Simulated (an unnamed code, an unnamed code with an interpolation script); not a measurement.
# Settings in Wannier-interpolated G0W0: WS2 (Tungstenite), part 2 of 2

How do the Wannier model and the GW settings move the interpolated bands of WS2 (Tungstenite)?

unnamed code; maximally localised Wannier functions, LDA, plane waves, PAW; PAW set soft_1. Known limits of the many-body steps: not at the basis limit; no spin-orbit coupling; coarse k mesh.

So far. Step 3 (Wannier model on 6×6×2): Near the gap the model misses directly solved bands by 10.9 meV r.m.s. and by 64 meV at most in the window tested. This tests the starting bands, not the corrections carried with them. Step 5 (G0W0: 6×6×2 mesh, 456 empty bands, screening to 150 eV …): The G0W0 gap on the mesh is 1.402 eV.

The database entry behind the starting cell differs from later determinations by our own check (an axis about 1.4 % long against later determinations), so it need not match the best structure at ambient conditions.

**6. G0W0: 3×3×1 mesh, 456 empty bands, screening to 150 eV, PAW set soft_1 files**

Level of this step: G0W0 on LDA, plane waves, PAW; PAW set soft_1 (unnamed code).

input.yaml reads:

```yaml
crystal:
  lattice:
    - [3.18, 0.0, 0.0]
    - [-1.59, 2.753960784, 0.0]
    - [0.0, 0.0, 12.5]
  atoms:
    - { symbol: W, position: [0.3333333333, 0.6666666667, 0.25] }
    - { symbol: W, position: [0.6666666667, 0.3333333333, 0.75] }
    - { symbol: S, position: [0.3333333333, 0.6666666667, 0.625] }
    - { symbol: S, position: [0.6666666667, 0.3333333333, 0.125] }
    - { symbol: S, position: [0.3333333333, 0.6666666667, 0.875] }
    - { symbol: S, position: [0.6666666667, 0.3333333333, 0.375] }
kpoints:
  mp_grid: { grid: [3, 3, 1] }
hamiltonian:
  xc: lda
  pseudopotentials: { kind: paw, paw: { folder: soft_1 }, xc_functional: pbe }
scf:
  occupations: { method: fixed }
gw:
  n_empty_bands: 456
  ecut_chi: 150.0
  qp_bands: [v14, c6]
  screening: { model: contour_deformation }
```

On the command line:

```bash
$ dft run input.yaml --threads 3 --pin off --max-ram 92160MiB --backend cuda --events-out ev --progress --plain --runs-dir out --devices 1 --max-vram 13GiB
```

Numbers of over 12 decimals in the logs are rounded to 6 here.

The program printed:

```text
GPUs: using 1 of 1 available (devices: 1).
[...]
GPU FFT provider: cuFFT
GPU libraries: cuBLAS 13.8.2, cuFFT 12.4.0, cuSOLVER 12.3.4
Crystal: 6 atoms, lattice volume = 109.470 Å³
Basis set: ecut = 420 eV, 2129 PW (Γ)
Bands: 32, of which v1, the nominal top of the filled ones, is band 26 counted from 1 (25 counted from 0)
Symmetry: 24 space group operations
[...]
k-points: 3 of 9
[...]
0    20      8.6602   -20.5484     1.8656   -18.4943  0.7335     8.4708     8.4717  root
[...]
2    29     13.0208   -11.1178    -4.5968   -16.1432  0.7534    13.4544    13.4494  root
     2    30     14.1751   -13.0702    -5.1316   -18.7184  0.7190    14.6896    14.6916  root
     2    31     14.2752   -14.3732    -5.1712   -19.9595  0.7067    14.6978    14.6903  root
     2    32     14.2752   -14.3732    -5.1712   -19.9595  0.7067    14.6978    14.6903  root
[key lines of the parts left out:]
SCF converged after 8 iterations
Free energy (F): -23744.870009 eV
Fermi energy:    10.940445 eV
```

Elapsed: 14 s, on 1 × NVIDIA H100 80GB HBM3 (shared by 6 runs) with 3 threads of AMD EPYC 7R13 (Zen 3), shared host; peak memory 1.2 GiB.

The G0W0 gap on the mesh is 1.702 eV.

**7. G0W0: 6×6×2 mesh, 212 empty bands, screening to 90 eV, PAW set soft_1 files**

Edit input.yaml of step 6 so:

```diff
@@ -13,3 +13,3 @@
 kpoints:
-  mp_grid: { grid: [3, 3, 1] }
+  mp_grid: { grid: [6, 6, 2] }
 hamiltonian:
@@ -20,4 +20,4 @@
 gw:
-  n_empty_bands: 456
-  ecut_chi: 150.0
+  n_empty_bands: 212
+  ecut_chi: 90
   qp_bands: [v14, c6]
```

The program printed:

```text
GPUs: using 1 of 1 available (devices: 1).
[...]
GPU FFT provider: cuFFT
GPU libraries: cuBLAS 13.8.2, cuFFT 12.4.0, cuSOLVER 12.3.4
Crystal: 6 atoms, lattice volume = 109.470 Å³
Basis set: ecut = 420 eV, 2129 PW (Γ)
Bands: 32, of which v1, the nominal top of the filled ones, is band 26 counted from 1 (25 counted from 0)
Symmetry: 24 space group operations
[...]
k-points: 14 of 72
[...]
0    20      8.6380   -20.2373     1.8052   -18.5295  0.7505     8.7353     8.7355  root
[...]
13    29     13.4999   -11.9001    -4.4609   -17.0685  0.7606    14.2187    14.2074  root
    13    30     13.4999   -11.9001    -4.4609   -17.0685  0.7606    14.2187    14.2074  root
    13    31     14.2863   -14.8352    -4.9809   -20.4930  0.7153    14.9827    14.9631  root
    13    32     14.2863   -14.8352    -4.9809   -20.4930  0.7153    14.9827    14.9631  root
[key lines of the parts left out:]
SCF converged after 8 iterations
Free energy (F): -23744.967226 eV
Fermi energy:    10.940062 eV
```

It took 45 s on 1 × NVIDIA H100 80GB HBM3 (shared by 6 runs) with 3 threads; peak memory 1.3 GiB.

The G0W0 gap on the mesh is 1.350 eV.

**8. G0W0: 6×6×2 mesh, 456 empty bands, screening to 150 eV, plasmon pole, PAW set soft_1 files**

Edit input.yaml of step 7 so:

```diff
@@ -20,5 +20,5 @@
 gw:
-  n_empty_bands: 212
-  ecut_chi: 90
+  n_empty_bands: 456
+  ecut_chi: 150.0
   qp_bands: [v14, c6]
-  screening: { model: contour_deformation }
+  screening: { model: godby_needs }
```

The program printed:

```text
GPUs: using 1 of 1 available (devices: 1).
[...]
GPU FFT provider: cuFFT
GPU libraries: cuBLAS 13.8.2, cuFFT 12.4.0, cuSOLVER 12.3.4
Crystal: 6 atoms, lattice volume = 109.470 Å³
Basis set: ecut = 420 eV, 2129 PW (Γ)
Bands: 32, of which v1, the nominal top of the filled ones, is band 26 counted from 1 (25 counted from 0)
Symmetry: 24 space group operations
[...]
k-points: 14 of 72
[...]
0    20      8.6380   -20.2373     1.5827   -18.5295  0.7831     8.5129     8.5130  root
[...]
13    29     13.4999   -11.9001    -4.6004   -17.0685  0.7949    14.0699    14.0680  root
    13    30     13.4999   -11.9001    -4.6004   -17.0685  0.7949    14.0699    14.0680  root
    13    31     14.2863   -14.8352    -5.0549   -20.4930  0.7770    14.8909    14.8893  root
    13    32     14.2863   -14.8352    -5.0549   -20.4930  0.7770    14.8909    14.8893  root
[key lines of the parts left out:]
SCF converged after 8 iterations
Free energy (F): -23744.967226 eV
Fermi energy:    10.940062 eV
```

The job ended after 2.3 min (1 × NVIDIA H100 80GB HBM3 (shared by 6 runs) with 3 threads; peak memory 3.7 GiB; 4.8 min of CPU time).

The G0W0 gap on the mesh is 1.411 eV.

**9. Interpolated results**

Times are wall times on 1 × NVIDIA H100 80GB HBM3 (shared by 6 runs) with 3 threads of AMD EPYC 7R13 (Zen 3), shared host, good to a factor of about two.

```csv
GW mesh,empty bands,cutoff (eV),frequency,gap on mesh (eV),gap over zone (eV),direct gap (eV),valence width (eV),GW time
6×6×2,456,150,contour deformation,1.402,1.401,2.216,7.630,2.2 min
3×3×1,456,150,contour deformation,1.702,1.360,2.248,7.596,14 s
6×6×2,212,90,contour deformation,1.350,1.347,2.207,7.724,45 s
6×6×2,456,150,plasmon pole,1.411,1.409,2.276,7.898,2.3 min
```

**10. Results**

* 6×6×2 mesh, 456 empty bands, screening to 150 eV, PAW set soft_1 files: 1.40 eV
* 3×3×1 mesh, 456 empty bands, screening to 150 eV, PAW set soft_1 files: 1.36 eV
* 6×6×2 mesh, 212 empty bands, screening to 90 eV, PAW set soft_1 files: 1.35 eV
* 6×6×2 mesh, 456 empty bands, screening to 150 eV, plasmon pole, PAW set soft_1 files: 1.41 eV

What this shows: The largest change, −0.05 eV in the gap over the zone, comes with 6×6×2 mesh, 212 empty bands, screening to 90 eV, PAW set soft_1 files. The first run is a reference, not a converged one, and where a row moves several settings no single cause can be named. Rows on another GW mesh add that mesh's corrections to the bands of the one model. Coarser Wannier mesh (6×6×2): the miss near the gap goes from under 1 (the model on 12×12×4) to 11 meV and the total spread from 44.4 to 41.4 Å². Nothing frozen (6×6×2): the miss near the gap goes from 11 (the model on 6×6×2) to 13 meV and the total spread from 41.4 to 41.0 Å². With 3×3×1 mesh, 456 empty bands, screening to 150 eV, PAW set soft_1 files the gap over the zone moves by −0.04 eV and that on the mesh by +0.30 eV. With 6×6×2 mesh, 212 empty bands, screening to 90 eV, PAW set soft_1 files the gap over the zone moves by −0.05 eV and that on the mesh by −0.05 eV. With 6×6×2 mesh, 456 empty bands, screening to 150 eV, plasmon pole, PAW set soft_1 files the gap over the zone moves by +0.01 eV and that on the mesh by +0.01 eV. Gaps over the zone and on the mesh differ where an edge lies off the mesh, or where a GW run starts from another density: the starting gap over the zone is 0.965 eV, on the GW meshes it is 0.972 eV and 1.181 eV. The 6×6×2 mesh is coarse for this cell (its supercell is 19 Å along the shortest edge). The RPA ε∞ on it, from the LDA start, is 5.75 and 14.35; such meshes misread the long-range screening, most where the gap is narrow. The many-body steps are scalar-relativistic: spin-orbit coupling is not in them.

[Paths, hosts, dates, memory and timing lines, banners, echoed tables and standing remarks are left out of the program output.]

[Logs are printed without paths, hosts, clocks, repeated set-up lines and the standing remarks that a program may print on its own settings, such as how far it seeks lower states.]

[Runs of the session that timed out or met a known fault of the program may be left out.]

[Hosts, paths, dates, database ids (printed as entryN), source tags and the programs' standing remarks are cut or masked in the printed files.]
